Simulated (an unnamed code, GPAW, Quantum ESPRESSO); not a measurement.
# Angle-resolved view of the (111) face of fcc Al (6-atom slab), part 3 of 8

How far below the vacuum do the levels of the (111) face of fcc Al (6-atom slab) lie, and where along the normal do they sit?

Measurements to set the runs against:
- Work function, clean Al(111): 4.24 eV (quoted literature experimental value). Quoted in “Microstructure, Corrosion and Mechanical Properties of TiC Particles/Al-5Mg Composite Fillers for Tungsten Arc Welding of 5083 Aluminum Alloy”, 2019, pmc:6766326.

unnamed code, Quantum ESPRESSO 7.5 and GPAW 26.7.0; DFT, PBE, plane-wave PAW, default files, scalar-relativistic (the session's first sound run).

So far, work function, upper face (eV): step 3 (relaxing the atoms) 4.09.

## 4. Layer-resolved bands, DOS and potential (continued)

Maxima picked by a test of local sharpness, so broad peaks and shoulders can be missing; peaks within 0.45 eV of a curve's cut are left out. Valence peaks, by row:

```
photon energy (eV)  binding energy (eV)  height (% of the maximum within 13 eV)  main shell  its share (%)
              21.2                    5                                   83.76       Al 3s          82.81
              21.2                  3.9                                   83.36       Al 3s          80.15
              21.2                 2.95                                   83.65       Al 3s          75.53
              21.2                  1.2                                   95.65       Al 3s          80.22
              21.2                 0.55                                     100       Al 3s          80.35
              40.8                 4.95                                   79.37       Al 3s          55.69
              40.8                  2.9                                   90.11       Al 3p          56.08
              40.8                 1.25                                   96.13       Al 3s          50.66
              40.8                 0.55                                     100       Al 3s          50.79
               100                 4.95                                   78.25       Al 3p          53.78
               100                  2.9                                   92.84       Al 3p          64.95
               100                 1.25                                   96.23       Al 3p          58.56
               100                 0.55                                     100       Al 3p          58.31
              1487                    5                                   84.45       Al 3s          88.07
              1487                 3.95                                   83.27       Al 3s          86.23
              1487                 2.95                                   82.24       Al 3s          82.62
              1487                  1.2                                   95.47       Al 3s          86.21
              1487                 0.55                                     100       Al 3s          86.35
              9252                    5                                   85.77       Al 3s          98.45
              9252                    4                                   83.09       Al 3s          98.19
              9252                 2.95                                   79.08       Al 3s          97.61
              9252                  1.2                                   95.18       Al 3s          98.17
              9252                  0.6                                     100       Al 3s          98.22
```

The planar mean, electrostatic potential oscillates, so the rows of the table below give means over windows of 2.33 Å about each position, cut where the curve ends. Its maxima inside the range that stand out by 2 % of the span (Å: eV): 7.7: -0.333, 10.0: -0.563, 12.3: -0.463, 14.7: -0.563, 17.0: -0.333. Its minima: 6.6: -7.25, 8.9: -7.36, 11.1: -7.34, 13.6: -7.34, 15.8: -7.36, 18.1: -7.25.

From the Fermi level. Planar mean, electrostatic potential against z; means over each step:

```
z (Å)  planar mean, electrostatic potential (eV)
 1.17                                       4.05
 3.50                                       3.96
 5.83                                      -2.79
 8.16                                      -4.49
10.48                                      -4.65
12.82                                      -4.57
15.14                                      -4.66
17.48                                      -4.46
19.80                                       1.57
22.13                                       4.04
24.46                                       4.05
```

The intensity has structure finer than the step of the table below, so its rows give means over 0.5 eV, whole bins alone (the curve runs from -12.7 to 1.38 eV). Peaks (eV: height): Al K-beta -2.83: 99.9; Al K-beta, E along x -2.83: 102, -0.53: 87.9; Al K-beta, E along y -2.83: 102, -0.53: 87.9; Al K-beta, E along z -1.12: 112; Al L2,3 -5.03: 73.8, -1.23: 83.2, -0.53: 98.7.

Shapes are the site's partial DOS without matrix elements, which overweights lines from ligand s bands. Table of intensity by emission energy less the core level's binding energy, zero at the Fermi level; means over each step; values in % of the unpolarised maximum:

```
emission energy less the core level's binding energy (eV)  Al K-beta  Al K-beta, E along x  Al K-beta, E along y  Al K-beta, E along z  Al L2,3
                                                    -12.0       2.29                  2.35                  2.35                  2.16     1.22
                                                    -11.5       3.35                  3.43                  3.43                  3.20     2.52
                                                    -11.0       5.98                  6.08                  6.08                  5.76     10.0
                                                    -10.5       11.4                  11.7                  11.7                  11.0     22.6
                                                    -10.0       18.5                  19.0                  19.0                  17.3     28.9
                                                     -9.5       25.8                  26.4                  26.4                  24.5     33.3
                                                     -9.0       32.4                  33.4                  33.4                  30.3     35.7
                                                     -8.5       38.6                  39.6                  39.6                  36.6     38.8
                                                     -8.0       44.4                  45.7                  45.7                  41.8     42.4
                                                     -7.5       48.8                  51.3                  51.3                  43.9     43.6
                                                     -7.0       53.9                  55.9                  55.9                  49.9     49.0
                                                     -6.5       58.4                  61.1                  61.1                  53.0     52.2
                                                     -6.0       61.4                  65.7                  65.7                  52.8     52.5
                                                     -5.5       64.3                  69.5                  69.5                  53.9     56.2
                                                     -5.0       70.6                  76.6                  76.6                  58.4     69.0
                                                     -4.5       72.4                  79.6                  79.6                  58.1     60.8
                                                     -4.0       80.4                  87.8                  87.8                  65.4     64.6
                                                     -3.5       86.5                  88.3                  88.3                  82.8     60.7
                                                     -3.0       97.2                  98.7                  98.7                  94.1     61.5
                                                     -2.5       94.5                  95.7                  95.7                  91.9     51.7
                                                     -2.0       94.3                  94.8                  94.8                  93.3     51.8
                                                     -1.5       92.5                  87.3                  87.3                   103     69.0
                                                     -1.0       87.7                  78.0                  78.0                   107     72.5
                                                     -0.5       89.4                  83.9                  83.9                  99.0     84.6
                                                      0.0       54.0                  49.5                  49.5                  58.6     37.6
                                                      0.5       14.8                  13.7                  13.7                  15.9    0.826
                                                      1.0       6.69                  6.32                  6.32                  7.13    0.477
```

Window up to 2.0 eV. Shell moments, by row:

```
element  shell  occupied states an atom  centre of occupied part (eV)  rms width of occupied part (eV)  centre up to the window's top (eV)  rms width up to the window's top (eV)
     Al     3s                   0.9617                        -4.659                            2.985                              -3.431                                  3.542
     Al     3p                    1.991                        -4.064                            2.711                               -2.84                                  3.236
```

Recipe: projected DOS times atomic cross section and asymmetry factor (linear light, 0° from the polarisation), occupied states only, Fermi edge at 20 K, a Lorentzian width of 0.2 eV growing by 0.03 eV per eV of binding energy, and a resolution of 0.45 eV. Each atom is damped by exp[−depth/(λ cos θ)], θ = 0° from the normal, λ from the universal curve. Curves are cut 10 eV under the photon energy, above any shell that the free atom's threshold puts out of reach, or at the lower edge of the window: 11.2 eV at 21.2 eV, 12.8 eV at 40.8 eV, 12.8 eV at 100 eV, 12.8 eV at 1486.7 eV and 12.8 eV at 9251.7 eV. Matrix elements of the solid and inelastic losses aren't modelled, nor non-dipole terms, which matter above 3 keV.

Share of each shell in the spectrum's area (%), by photon energy:

```
shell  21.2 eV  40.8 eV  100 eV  1486.7 eV  9251.7 eV
Al 3s     81.0     52.6    43.2       86.8       98.3
Al 3p     19.0     47.4    56.8       13.2        1.7
```

Regions along c: top from 14.7 to 22.2 Å, middle from 10.6 to 14.1 Å.

States with weight above 0.08 nearest the zero at K of the zone, within the window kept, -8.0 to 2.3 eV (levels that the program groups as degenerate share a row):

```
E (eV)  weight, total  weight, top  weight, middle
 -3.14           1.00         0.16            0.53
 -3.13           2.00         0.45            0.86
 -2.69           2.00         0.84            0.14
 -2.57           1.00         0.39            0.11
 -2.01           1.00         0.41            0.17
 -1.82           2.00         0.60            0.78
 -1.34           1.00         0.29            0.26
 -0.67           2.00         0.76            0.25
  0.77           2.00         0.75            0.39
  1.05           1.00         0.33            0.28
```

States with weight above 0.08 nearest the zero at Γ of the zone, within the window kept, -8.0 to 2.3 eV (levels that the program groups as degenerate share a row):

```
E (eV)  weight, total  weight, top  weight, middle
 -7.12           1.00         0.37            0.21
 -5.42           1.00         0.35            0.26
 -3.70           1.00         0.35            0.17
 -1.61           1.00         0.38            0.24
  0.47           1.00         0.37            0.18
```

States with weight above 0.08 nearest the zero at M of the zone, within the window kept, -8.0 to 2.3 eV (levels that the program groups as degenerate share a row):

```
E (eV)  weight, total  weight, top  weight, middle
 -3.80           1.00         0.37            0.24
 -3.70           1.00         0.30            0.38
 -2.97           1.00         0.32            0.21
 -2.46           1.00         0.35            0.17
 -1.36           1.00         0.39            0.18
 -1.09           1.00         0.35            0.24
  0.38           1.00         0.32            0.28
  0.44           1.00         0.38            0.22
  1.94           1.00         0.36            0.17
  1.95           1.00         0.35            0.16
```

The largest force component on a free atom is 0.036 eV/Å, a little over the usual target of 0.03 eV/Å. The work function differs by 0.04 eV from that of the relaxation's coarser mesh, a measure of the mesh error. At the Fermi level the DOS is 2.73 states/eV a cell, and on the broadened curves Al 3p holds 67 % of the total there.

Cost of the run (unnamed code, SCF, states at listed k-points, fields at the nuclei and DOS, PBE, Al, 6 atoms, k-mesh 18×18×1, cutoff 420 eV): 1.9 s of wall time on 8 threads of Arm Neoverse V2, shared host.

(Continued in part 4 of 8.)

[Logs are printed without paths, hosts, clocks, repeated set-up lines and the standing remarks that a program may print on its own settings, such as how far it seeks lower states.]

[Hosts, paths, dates, database ids (printed as entryN), source tags and the programs' standing remarks are cut or masked in the printed files.]

[Maps of the electrostatic potential energy from the unnamed code leave out the sawtooth potential of an applied field or a dipole correction, so their vacuum need not be flat; work functions include it.]
